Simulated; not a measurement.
# Sr_Cd (0) in a 40-atom cell of SrCd2P2 (P-3m1), part 2 of 2

One charge state (0) of a antisite in SrCd2P2 (P-3m1), run in a cell of 40 host atoms with 1 Cd taken out and 1 Sr put in.

Plane-wave PAW DFT, PBEsol; relaxation and single points of a defect supercell.

So far: Starting point; Relaxation, PBEsol.

## Step 3: Levels and charges at this geometry

Level of this step: plane-wave PAW DFT, PBEsol; single point of a neutral defect supercell on the structure relaxed with PBEsol.

Defect states can disperse in a cell of this size, so the energy is taken again at a 2×2×2 shifted mesh, on the relaxed structure. This run also reports how far each state near the gap is spread.

The sampling is now a 2×2×2 shifted mesh.

The input, q0.point/input.yaml:

```yaml
crystal:
  checkpoint: "../q0.relax.run"
  host: checkpoint
basis:
  ecutwfc: 420
  xc_grid: 2
hamiltonian:
  xc: pbesol
kpoints:
  mp_grid: { grid: [2, 2, 2], shift: [0.5, 0.5, 0.5] }
scf:
  occupations: { method: fermi_dirac, width: 0.01 }
  max_iter: 60
output:
  forces: true
  eigenvalues: true
  charged_corrections:
    epsilon: [12.07, 12.07, 10.95]
    static_epsilon: [18.72, 18.72, 23.61]
    defect_position: [0.333333, 0.666667, 0.682564]
  eigenstates: { localisation: true }
  populations: true
  band_densities: [{ bands: [v1, v1] }, { bands: [c1, c1] }]
  write_density: true
  write_potential: true
  volumetric_format: npy
checkpoint:
  read: "../q0.relax.run"
  write: "../q0.point.run"
  compress: false
  write_wavefunctions: false
  write_every: 100000
```

Started as:

```console
$ dft run input.yaml --threads 4 --pin off --max-ram 6594MiB --backend cpu --events-out ev --progress --plain --runs-dir out
```

Numbers of over 12 decimals in the logs are rounded to 6 here.

What it wrote:

```text
[...]
crystal.checkpoint: the structure is that of <dir>, a `relax` run, at its step 7: its result, under pbesol at a charge of 0 e; 40 atoms read, 0 with a starting moment; crystal.structure_sha256 for this input is
[...]
Crystal: 40 atoms, lattice volume = 924.281 Å³
Basis set: ecut = 420 eV, 18007 PW (Γ), exchange–correlation on 120×120×200 points (8 copies of the dense FFT grid, shifted against one another)
Bands: 282, of which v1, the nominal top of the filled ones, is band 235 counted from 1 (234 counted from 0)
Symmetry: 1 space group operations
[...]
k-points: 4 of 8 (time reversal used)
[...]
Stability of the state it starts from, as read at its close in the unpolarized treatment: not read negative (Ritz values of 1 − χ₀K, real part plus size of imaginary part, from 1.1 to 1.6, by its mixing steps under no symmetry)
[...]
iter 1 solved again at ethr=3.30e-5 eV; its pass at ethr=3.10e-3 eV (dr2=1.55e-1 eV) is discarded
[...]
SCF iter   8: F=-166056.946264 eV  HF=-166056.946264 eV  |F-HF|=3.33e-8  |Δ(HF+E_count)|=   3.04e-7  Δρ=2.07e-6  dr2=7.48e-8  ethr=2.13e-11  ⟨swp⟩=17.8  Hψ=9454  notcnv=0
SCF 1 converged in 8 iterations: F = -166056.946264 eV  dr2 = 7.48e-8
[...]
SCF converged after 8 iterations
Free energy (F): -166056.946264 eV
[...]
Internal energy: -166056.946264 eV  (E = F + TS)
E sigma→0 (E₀):  -166056.946264 eV
Fermi energy:    10.265001 eV
[...]
--- Forces (eV/Å), atoms counted from 1 ---
  atom   1  Sr    -0.01294920     0.00435897    -0.00552834
  atom   2  Cd     0.11772109    -0.07758453    -0.06200264
  [... 4 atoms left out ...]
  atom   7  Cd     0.08261393    -0.06917168    -0.06680648
  [... 2 atoms left out ...]
  atom  10  P     -0.11666446     0.02732490     0.07091408
  [... 5 atoms left out ...]
  atom  16  Sr    -0.00529763    -0.01854575    -0.00151540
  atom  17  Cd     0.13179778    -0.08418488    -0.07299353
  atom  18  Sr     0.20427742    -0.14204470    -0.23218231
  atom  19  P     -0.12240385     0.09795270     0.20898431
  atom  20  P      0.11668207    -0.07199403    -0.16881413
  [... 5 atoms left out ...]
  atom  26  Sr     0.00261664    -0.00377360     0.00801566
  [... 10 atoms left out ...]
  atom  37  Cd     0.08887556    -0.05573872    -0.06778794
  [... 2 atoms left out ...]
  atom  40  P     -0.04947073     0.12632393     0.05773190
  max |Σ_I F_I| component: 3.18e-5 eV/Å
--- Band table (eV) ---
[...]
[... further k-points left out ...]
--- Löwdin populations: 40 sites ---
  site symbol       q [e]
     0     Sr      8.4665
     1     Cd     18.8278
  [... 4 atoms left out ...]
     6     Cd     18.8547
  [... 2 atoms left out ...]
     9      P      6.5809
  [... 5 atoms left out ...]
    15     Sr      8.4672
    16     Cd     18.8592
    17     Sr      8.5034
    18      P      6.5440
    19      P      6.5966
  [... 5 atoms left out ...]
    25     Sr      8.4672
  [... 10 atoms left out ...]
    36     Cd     18.8559
  [... 2 atoms left out ...]
    39      P      6.5810
  spilling = 0.014158 (of n_electrons = 470.000000)
--- Band densities, each state counted as filled ---
  window                                       electrons  max residual (eV)  cut levels
  bands: [v1, v1]                               2.000000             2.2e-9           0
  bands: [c1, c1]                               2.000000             2.0e-4           0
```

Elapsed: 46 s, on 4 threads of Intel Xeon Platinum 8488C (Sapphire Rapids), shared host; peak memory 4.6 GiB.

Under PBEsol at a 2×2×2 shifted mesh the largest force component on this structure is 0.23 eV/Å, so it isn't at rest in these settings.

States next to the filling edge at the first k-point, on the run's own zero (eigenstates.tsv). The participation number counts the atoms that a state is spread over, of 40; bands count from 0.

| spin | band | energy (eV) | occupation | participation | largest share on | share |
| --- | --- | --- | --- | --- | --- | --- |
| both | 229 | 8.812 | 2.00 | 25.4 | P25 | 0.07 |
| both | 230 | 8.840 | 2.00 | 21.6 | P15 | 0.09 |
| both | 231 | 8.928 | 2.00 | 23.1 | P40 | 0.09 |
| both | 232 | 8.992 | 2.00 | 24.3 | P40 | 0.08 |
| both | 233 | 9.094 | 2.00 | 10.2 | P20 | 0.19 |
| both | 234 | 9.348 | 2.00 | 25.3 | P20 | 0.08 |
| both | 235 | 11.586 | 0.00 | 27.5 | Sr18 | 0.07 |
| both | 236 | 11.681 | 0.00 | 29.5 | Sr18 | 0.08 |
| both | 237 | 11.723 | 0.00 | 32.7 | Sr1 | 0.06 |
| both | 238 | 11.763 | 0.00 | 34.7 | Sr1 | 0.04 |
| both | 239 | 11.834 | 0.00 | 34.2 | Sr11 | 0.05 |

Under PBEsol at the first k-point of a 2×2×2 shifted mesh, the highest filled state is spread over 25 of 40 atoms, and the lowest empty one, 2.24 eV above it, is spread over 28 of 40 atoms.

Valence electrons by atom (Löwdin), nearest atoms first, with the excess over far atoms of the same element, which can also hold differences between inequivalent host sites (the log counts sites from 0):

| atom | distance from the centre (Å) | electrons | excess |
| --- | --- | --- | --- |
| Sr18 | 0.12 | 8.503 | 0.036 |
| P40 | 2.72 | 6.581 | 0.051 |
| P10 | 2.73 | 6.581 | 0.051 |
| P20 | 2.80 | 6.597 | 0.067 |
| P19 | 2.86 | 6.544 | 0.014 |
| Cd37 | 3.22 | 18.856 | 0.030 |
| Cd7 | 3.22 | 18.855 | 0.028 |
| Cd17 | 3.29 | 18.859 | 0.033 |

Smooth density of the highest filled band in the ac plane at fractional y = 0.667, through the centre, with atoms of Cd and P and Sr within 0.45 Å of it.

Ten steps, logarithmic in the rise over the least value, from '0' (0.01 × 1e-2 Å⁻³) to '9' (2.44 × 1e-2 Å⁻³), each cell a mean:
```
211012456543111124566654
310124678875311235789875
321135655665211246777775
200246788653100246888764
100135787653100136788763
011123566542111123455542
234423556764333322256442
356654555753345542688743
356665466423455553366422
235554444444554443222222
223333222233443322110011
111112333322222101233322
211124677764311124567654
421246899986421235799986
421346778886421246778886
211357898875311357888765
100246899864200246899864
000124566542000023555542
233321167432233321167432
345542588643345542588642
234543267412234543367412
122332233211223332223101
233221100001233321100001
232210122211232212233322
```
Columns run along a (8.6 Å), rows up along c (14.4 Å). Atoms in or near the plane, at fractional coordinates: Cd at (0.33, 0.18), P at (0.33, 0.37), Sr at (0.33, 0.69), P at (0.33, 0.88), Cd at (0.83, 0.18), P at (0.83, 0.37), Cd at (0.83, 0.68), P at (0.83, 0.87).

Smooth density of the lowest empty band in the ac plane at fractional y = 0.667, through the centre, with atoms of Cd and P and Sr within 0.45 Å of it.

Values in units of 1e-3 Å⁻³, 13 rows by 16 columns, each cell a mean:
```
0.4 0.6 1.6 3.6 4.4 1.4 2.8 4.3 3.7 2.2 0.8 0.7 1.3 1.7 1.4 0.8
0.6 0.9 1.1 2.9 5.6 3.5 8.0 5.2 1.9 1.2 0.8 0.5 1.0 2.1 5.0 2.1
2.6 4.2 4.2 2.7 3.3 7.0 6.3 3.6 3.2 3.2 2.3 1.0 2.1 6.1 5.8 2.3
2.4 2.5 2.8 3.3 5.0 6.1 6.9 4.2 3.0 2.5 1.7 1.1 1.3 3.9 2.4 3.0
3.6 2.7 3.1 4.9 5.7 2.8 5.0 3.9 3.4 2.3 0.7 0.4 1.4 6.6 3.9 4.9
3.6 1.6 2.0 3.5 4.3 4.6 5.1 5.2 4.1 1.9 0.6 1.2 2.2 3.3 4.6 5.0
4.1 3.0 1.6 1.4 2.0 2.5 2.6 2.4 2.4 2.9 2.7 1.8 1.4 1.7 2.4 3.4
1.1 1.2 0.9 0.7 0.7 0.5 1.4 1.2 1.0 1.2 0.8 0.4 0.5 0.8 1.1 0.8
0.3 0.4 0.6 1.1 2.6 4.1 5.6 2.7 0.8 0.5 0.4 0.6 1.3 2.6 3.1 1.1
0.5 0.4 0.7 1.4 2.4 3.0 2.7 1.4 0.6 0.5 0.5 0.7 1.3 2.2 2.3 1.3
1.3 0.9 0.7 0.7 1.2 4.8 1.9 1.8 1.0 0.5 0.4 0.5 1.3 6.1 2.1 1.8
2.3 1.9 0.9 0.4 0.5 0.8 1.4 2.2 2.0 1.2 0.7 1.0 1.3 1.8 2.2 2.6
1.2 0.8 1.0 1.1 1.0 0.8 1.1 1.8 2.3 1.6 0.9 1.5 2.4 3.0 3.0 2.4
```
Columns run along a (8.6 Å), rows up along c (14.4 Å). Atoms in or near the plane, at fractional coordinates: Cd at (0.33, 0.18), P at (0.33, 0.37), Sr at (0.33, 0.69), P at (0.33, 0.88), Cd at (0.83, 0.18), P at (0.83, 0.37), Cd at (0.83, 0.68), P at (0.83, 0.87).

Electrostatic potential energy in the ac plane at fractional y = 0.667, through the centre, with atoms of Cd and P and Sr within 0.45 Å of it. With pseudopotentials it is smooth inside the atoms' cores, unlike the true potential.

Ten even steps from '0' (-50 eV) to '9' (13 eV), each cell a mean:
```
999999999999999999999999
999999854689999999876799
999998400169999998400169
999999622479999998510279
999999988999999999988899
999999888899999999988999
999997300379999998655679
999996000058999997543568
999998633589999998655679
999999988999999999998999
999999999999999999999999
998999999999998999999999
999999999999999999999999
999999876799999999877899
999998400169999998400169
999998510279999998510269
999999987899999999977899
999999988999999999988999
999998655679999998655679
999997543568999997543568
999998755679999998755679
999999998999999999998999
999999999999999999999999
988999999999988999999999
```
Columns run along a (8.6 Å; values clipped at the 3rd and 97th percentile), rows up along c (14.4 Å). Atoms in or near the plane, at fractional coordinates: Cd at (0.33, 0.18), P at (0.33, 0.37), Sr at (0.33, 0.69), P at (0.33, 0.88), Cd at (0.83, 0.18), P at (0.83, 0.37), Cd at (0.83, 0.68), P at (0.83, 0.87).

## Step 4: A variation

The first relaxation is repeated from another random start, with a change in its input.

The input, q0.try1/input.yaml:

```yaml
crystal:
  lattice:
    - [4.30924415, 0.0, 0.0]
    - [-2.15462207, 3.7319149, 0.0]
    - [0.0, 0.0, 7.18424643]
  atoms:
    - { symbol: Sr, position: [0.0, 0.0, 0.0] }
    - { symbol: Cd, position: [0.33333333, 0.66666667, 0.63515045] }
    - { symbol: Cd, position: [0.66666667, 0.33333333, 0.36484955] }
    - { symbol: P, position: [0.66666667, 0.33333333, 0.74745951] }
    - { symbol: P, position: [0.33333333, 0.66666667, 0.25254049] }
  supercell: [2, 2, 2]
  defects: [{ substitution: { at: 17, symbol: Sr } }]
basis:
  ecutwfc: 420
  xc_grid: 2
hamiltonian:
  xc: pbesol
kpoints:
  mp_grid: { grid: [1, 1, 1], shift: [0.25, 0.25, 0.25] }
scf:
  occupations: { method: fixed }
  max_iter: 60
output:
  forces: true
  charged_corrections:
    epsilon: [12.07, 12.07, 10.95]
    static_epsilon: [18.72, 18.72, 23.61]
    defect_position: [0.333333, 0.666667, 0.682564]
relax:
  f_tol: 0.2
  max_steps: 40
  random_displacement: { amplitude: 0.05, seed: 9893 }
```

What it wrote:

```text
[...]
Crystal: 40 atoms, lattice volume = 924.281 Å³
Basis set: ecut = 420 eV, 18007 PW (Γ), exchange–correlation on 120×120×200 points (8 copies of the dense FFT grid, shifted against one another)
Bands: 282, of which v1, the nominal top of the filled ones, is band 235 counted from 1 (234 counted from 0)
Symmetry: 1 space group operations
k-points: 1
[...]
SCF iter   1: F=—  HF=-166059.310272 eV  |F-HF|=—  |Δ(HF+E_count)|=         —  Δρ=7.39e-3  dr2=8.87e-1  ethr=1.77e-3  ⟨swp⟩=7.0  Hψ=990  notcnv=0  defer=44
[...]
SCF iter   6: F=-166059.056651 eV  HF=-166059.056660 eV  |F-HF|=9.73e-6  |Δ(HF+E_count)|=   7.05e-5  Δρ=4.78e-5  dr2=2.76e-5  ethr=2.13e-8  ⟨swp⟩=3.0  Hψ=1020  notcnv=0
SCF 1 converged in 6 iterations: F = -166059.056651 eV  dr2 = 2.76e-5
[...]
relax step   1: F+E_penalty+E_count = -166059.05665072 eV  Δ(F+E_penalty+E_count) = +0.000e0 eV  max|allowed force component| = 1.826e0 eV/Å  Δτ_max = 0.0000 Å  (6 SCF iters, dr2 threshold 1.00e-4 eV, accepted)
[...]
relax step   2: F+E_penalty+E_count = -166059.86391496 eV  Δ(F+E_penalty+E_count) = -8.073e-1 eV  max|allowed force component| = 4.525e-1 eV/Å  Δτ_max = 0.1949 Å  (6 SCF iters, dr2 threshold 1.00e-4 eV, accepted)
[...]
relax step   5: F+E_penalty+E_count = -166059.95389768 eV  Δ(F+E_penalty+E_count) = -9.893e-3 eV  max|allowed force component| = 2.683e-2 eV/Å  Δτ_max = 0.0332 Å  (6 SCF iters, accepted)
NSCF: frozen V_eff on 1 k-points
[...]
SCF converged after 6 iterations
Free energy (F): -166059.953898 eV
[...]
- { symbol: Cd, position: [0.333060, 0.164590, 0.181185] }
    - { symbol: P, position: [0.335663, 0.166437, 0.370307] }
    - { symbol: P, position: [0.165752, 0.334265, 0.129470] }
    - { symbol: Sr, position: [-0.001709, 0.002002, 0.498341] }
    - { symbol: Cd, position: [0.165433, 0.327603, 0.821571] }
    - { symbol: Cd, position: [0.335397, 0.167076, 0.681078] }
    - { symbol: P, position: [0.338305, 0.168700, 0.874501] }
    - { symbol: P, position: [0.162674, 0.320287, 0.622842] }
    - { symbol: Sr, position: [-0.000251, 0.499038, 0.002443] }
    - { symbol: Cd, position: [0.166385, 0.834494, 0.319429] }
    - { symbol: Cd, position: [0.333497, 0.665878, 0.181958] }
    - { symbol: P, position: [0.335106, 0.666725, 0.372587] }
    - { symbol: P, position: [0.164862, 0.833296, 0.128944] }
    - { symbol: Sr, position: [-0.004049, 0.498654, 0.497314] }
    - { symbol: Cd, position: [0.160086, 0.841445, 0.823621] }
    - { symbol: Sr, position: [0.328067, 0.672216, 0.688704] }
    - { symbol: P, position: [0.334261, 0.665617, 0.882225] }
    - { symbol: P, position: [0.154208, 0.845557, 0.623548] }
    - { symbol: Sr, position: [0.500855, -0.000236, 0.002546] }
    - { symbol: Cd, position: [0.666526, 0.334764, 0.317109] }
[...]
- { symbol: Sr, position: [0.502710, 0.005091, 0.496943] }
[...]
- { symbol: Sr, position: [0.500589, 0.499680, 0.003325] }
    - { symbol: Cd, position: [0.666615, 0.834776, 0.319570] }
    - { symbol: Cd, position: [0.833590, 0.665165, 0.181287] }
    - { symbol: P, position: [0.834344, 0.665411, 0.370433] }
    - { symbol: P, position: [0.665392, 0.833930, 0.129615] }
    - { symbol: Sr, position: [0.502580, 0.496904, 0.497274] }
    - { symbol: Cd, position: [0.672706, 0.835640, 0.821544] }
    - { symbol: Cd, position: [0.832133, 0.663848, 0.680915] }
    - { symbol: P, position: [0.832718, 0.663634, 0.874233] }
    - { symbol: P, position: [0.678832, 0.836242, 0.622635] }
[key lines of the parts left out:]
Fermi energy:    9.321661 eV
```

It took 30 s on 4 threads; peak memory 1.7 GiB; 1.9 min of CPU time.

What was changed: loose forces. The energy moves by 0.3 meV alone, so this change doesn't matter here.

From the caveats of place-levels on the PBEsol run of this state at a 2×2×2 shifted mesh, each cut to its opening words:

- charge 0: its sublattices stand up to 0.0138 Å off the host's, which by the two runs' forces adds about -0.02 eV to its energy against the host's, and moves the band [...]
- charge 0: its displacements don't fall off away from the defect: farther atoms stand 0.037 Å off the host's places

## Step 5: Outcome

| Property | Result |
| --- | --- |
| charge | 0 |
| total moment | none, the run has no spin polarisation |
| energy gained in the first finished relaxation of this state as set up | 0.83 eV, from the randomly displaced start |
| largest displacement from the ideal sites | 0.19 Å |
| neighbours of Sr18 | P 2.75, P 2.78, P 2.79, P 2.79, Cd 3.17, Cd 3.20, Cd 3.20 Å |
| move of Sr18 off its site | 0.11 Å |
| highest filled state at the first k-point | spread over 25 of 40 atoms |
| lowest empty state at the first k-point | 2.24 eV above it, spread over 28 of 40 atoms |

In words: At charge 0 the cell relaxes by 0.83 eV from its start (a figure that depends in part on that start) in its first finished relaxation; after the last one (PBEsol) atoms stand up to 0.19 Å from the ideal sites; at the first k-point the highest filled state is spread over 25 of 40 atoms and the lowest empty one lies 2.24 eV above it. place-levels (PBEsol) holds charge 0 at 0 μB, and puts (+1/0) at 0.00 eV (with band filling) and (0/−1) at 1.17 eV (with band filling) above the valence top, with a gap of 0.79 eV. The energy fell by 0.833 eV from the randomly displaced start; against the sites as typed, P20 ends farthest off, by 0.19 Å, once the mean shift is taken out. Limits: the images are only 8.6 Å apart; PBEsol makes the gap too small and tends to spread out bound carriers; spin–orbit coupling, which can matter with heavy atoms, is left out; force components of up to 0.23 eV/Å remain in a run at the final settings.

[Logs are printed without paths, hosts, clocks, repeated set-up lines and the standing remarks that a program may print on its own settings, such as how far it seeks lower states.]

[Hosts, paths, dates, database ids (printed as entryN), source tags and the programs' standing remarks are cut or masked in the printed files.]

[A defect's name tells the site on which it was built; relaxed atoms can leave that site.]

[For some hosts the program warned that the k-mesh of the response run may be too coarse for force constants and the static dielectric constant; such warnings are not shown here.]
